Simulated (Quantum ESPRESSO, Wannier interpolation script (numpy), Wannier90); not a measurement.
# MnRh: Hall response under strain, part 2 of 2

How sensitive is the Hall response of MnRh to the lattice?

Quantum ESPRESSO and Wannier90; PBE, plane waves, spinors with spin–orbit coupling; Wannier interpolation.

So far. Step 2 (Self-consistent run, Quantum ESPRESSO): The run ends ferromagnetic, in the typed pattern. Step 7 (The state with spin–orbit coupling, Quantum ESPRESSO): The run ends ferromagnetic, in the typed pattern.

**9. Interpolation on dense meshes**

Level of this step: Wannier interpolation of PBE plane-wave DFT on spinors with spin-orbit coupling, PseudoDojo norm-conserving fully relativistic potentials; rigid bands, intrinsic parts; majority spin along the axis (Wannier interpolation script (numpy)).

The same sums are made on Wannier90's model.

File berry.in:

```
seed = w
model = wannier90
reduce_mesh = true
fermi_energy = 17.05276
temperature = 300
threads = 4
electrons = 16
moments = 0.000 0.000 3.632  -0.000 0.000 0.406
meshes = 30 30 30  65 65 65  100 100 100
outer_window = 9.5 61.76
frozen_window = 9.5 20.05
l_leaves_out = 2 5  # p shells of the metals
broadening = 0.2
plane = -0.5 -0.0 -0.5  1 0 0  0 0 1
plane_points = 61
node_window = 0.2
node_mesh = 14
```

Command:

```console
python berry.py berry.in
```

The log of the run:

```text
Wannier interpolation of Berry-phase quantities

 bands 74, functions 36, k-points 125 (5 5 5), neighbours 6
 states in the outer window: 68 to 73; frozen: 20 to 23
 subspace: Omega_I = 24.6337 A^2 [...]; least singular value of the projections 1.81e-01; [...]; share on the trial orbitals 0.9898
 total spread 43.2386 A^2
   n      centre (A)                     spread (A^2)
   1    0.0000    0.0000    0.0000     1.7276
   2    0.0000    0.0000    0.0000     1.7752
   3    0.0000    0.0000    0.0000     1.7047
   4    0.0000    0.0000    0.0000     1.7786
   5    0.0000    0.0000    0.0000     1.7048
   6    0.0000    0.0000    0.0000     1.7786
[...]
sums are averaged over 16 operations of the point group (8 with time reversal)
 Fermi level of the model for 16 electrons at 300 K: 17.1035 eV (+51 meV from the typed one)
 model ready after 14 s

 anomalous Hall conductivity at the Fermi level (S/cm)
   mesh            T = 0: yz          zx          xy    |  T: yz          zx          xy       seconds   points summed
   30   30   30          0.0         0.0      -705.8  |         0.0         0.0      -764.7      20.6     27000
   65   65   65          0.0         0.0      -618.5  |         0.0         0.0      -653.7      19.1     24500
  100  100  100          0.0         0.0      -654.1  |         0.0         0.0      -661.4      69.9     90750
 mesh 30 30 30: spin Hall z:xy x:yz y:zx     481.9     783.6     675.9; orbital    1890.7    1801.4    1772.9; Nernst   0.000   0.000   0.737
 mesh 65 65 65: spin Hall z:xy x:yz y:zx     405.1     763.8     692.9; orbital    1883.4    1841.8    1798.4; Nernst   0.000   0.000   0.357
 mesh 100 100 100: spin Hall z:xy x:yz y:zx     407.2     746.4     688.6; orbital    1869.8    1798.1    1778.4; Nernst   0.000   0.000  -0.096
 largest part removed by the averaging on the shifted mesh 30 30 30 (noise of model and mesh): ahc 10, shc 49, ohc 25

 at the Fermi level, T = 300 K: states below 16.000, density of states 1.824 /eV a cell
 anomalous Nernst conductivity yz zx xy (A/(m K)):     0.000     0.000    -0.096
 plasma energies xx yy zz (eV):    5.432    5.432    5.399
 spin moment of the model (muB):    0.000    0.000    4.152
 orbital moment about the atoms (muB):   0.0000   0.0000   0.0289
 spin Hall conductivity ((hbar/e) S/cm); rows current, columns field
   x         0.0        0.0        0.0
             0.0        0.0      746.4
             0.0     -688.6        0.0
   y         0.0        0.0     -746.4
             0.0        0.0        0.0
           688.6        0.0        0.0
   z         0.0      407.2        0.0
          -407.2        0.0        0.0
             0.0        0.0        0.0
 orbital (atom-centred) Hall conductivity ((hbar/e) S/cm); rows current, columns field
   x         0.0        0.0        0.0
             0.0        0.0     1798.1
             0.0    -1778.4        0.0
   y         0.0        0.0    -1798.1
             0.0        0.0        0.0
          1778.4        0.0        0.0
   z         0.0     1869.8        0.0
         -1869.8        0.0        0.0
             0.0        0.0        0.0
[...]
curvature map on 61 x 61 points: largest |Omega| x y z (A^2)    13699.5        0.0     4765.5

 touching points of neighbouring bands within 0.2 eV: 34 found (29 s; the search isn't exhaustive)
    k (fractional)              lower band  E-EF (eV)  Chern number
  -0.4928  -0.4928   0.5000       15      -0.140 line or unresolved
   0.1668   0.4392   0.5000       14      -0.181 line or unresolved
   0.4392   0.1668   0.5000       14      -0.181 line or unresolved
   0.5000   0.2985  -0.4978       15      -0.145 line or unresolved
   0.2985   0.5000  -0.4978       15      -0.145 line or unresolved
   0.5000  -0.2806   0.5000       15      -0.089 line or unresolved
  -0.2806   0.5000   0.5000       15      -0.089 line or unresolved
   0.4363  -0.1177   0.5000       14      -0.127 line or unresolved
  -0.1177   0.4363  -0.5000       14      -0.127 line or unresolved
  -0.4999   0.4999   0.2904       14      -0.169 line or unresolved
  -0.3453   0.0124   0.5000       14       0.126 line or unresolved
   0.0124  -0.3453  -0.5000       14       0.126 line or unresolved
  -0.4999  -0.4999  -0.2904       14      -0.169 line or unresolved
   0.1641  -0.1641   0.3718       16      -0.160 line or unresolved
  -0.1641   0.1641   0.3718       16      -0.160 line or unresolved
   0.3653   0.0000   0.4332       14      -0.184       -1
   0.0000   0.3653   0.4332       14      -0.184       -1
   0.5000  -0.2985   0.4978       15      -0.145 line or unresolved
  -0.2985   0.5000   0.4978       15      -0.145 line or unresolved
  -0.1641  -0.1641  -0.3718       16      -0.160 line or unresolved
   0.2754   0.4693  -0.5000       14      -0.181 line or unresolved
   0.4693   0.2754  -0.5000       14      -0.181 line or unresolved
  -0.1641  -0.1641   0.3718       16      -0.160 line or unresolved
  -0.1641   0.1641  -0.3718       16      -0.160 line or unresolved
   0.1641  -0.1641  -0.3718       16      -0.160 line or unresolved
  -0.3170   0.4959   0.5000       14      -0.200 line or unresolved
   0.4959  -0.3170   0.5000       14      -0.200 line or unresolved
   0.1641   0.1641  -0.3718       16      -0.160 line or unresolved
  -0.2682   0.4668   0.0000       16       0.120 line or unresolved
   0.4668  -0.2682   0.0000       16       0.119 line or unresolved
   0.4515   0.1743   0.0000       16      -0.188 line or unresolved
   0.1743   0.4515   0.0000       16      -0.188 line or unresolved
   0.4423   0.3039   0.0000       15      -0.100 line or unresolved
   0.3039   0.4423   0.0000       15      -0.100 line or unresolved

 done after 162 s
```

Elapsed: 2.7 min, on 4 threads of Arm Neoverse V1, shared host; peak memory 0.6 GiB.

The model could not be held against a path, so its sums are not taken as properties.

Read from the output:

```yaml
least_singular_value_of_the_projections: 0.1807
```

**10. What came out**

```json
{"comparison": "none obtained"}
```

In words: Fewer than two runs gave values that stand (unstrained: the model could not be checked on a path, volume strain +0.060: the model could not be checked on a path, volume strain -0.030: the model could not be checked on a path and axial strain +0.040: the model could not be checked on a path), so the series gives no comparison.

[Logs and program files are shortened in this print: banners, set-up blocks, solver, clock and traceback lines can be left out without a mark of their own.]

[Logs are printed without paths, hosts, clocks, repeated set-up lines and the standing remarks that a program may print on its own settings, such as how far it seeks lower states.]

[Hosts, paths, dates, database ids (printed as entryN), source tags and the programs' standing remarks are cut or masked in the printed files.]

[Where a cell is said to come from a database of computed structures, the database is the Materials Project.]

[Lattice constants of own cells that a recipe calls measured were typed without a cited source.]

[This study's Quantum ESPRESSO runs used version 7.5.]
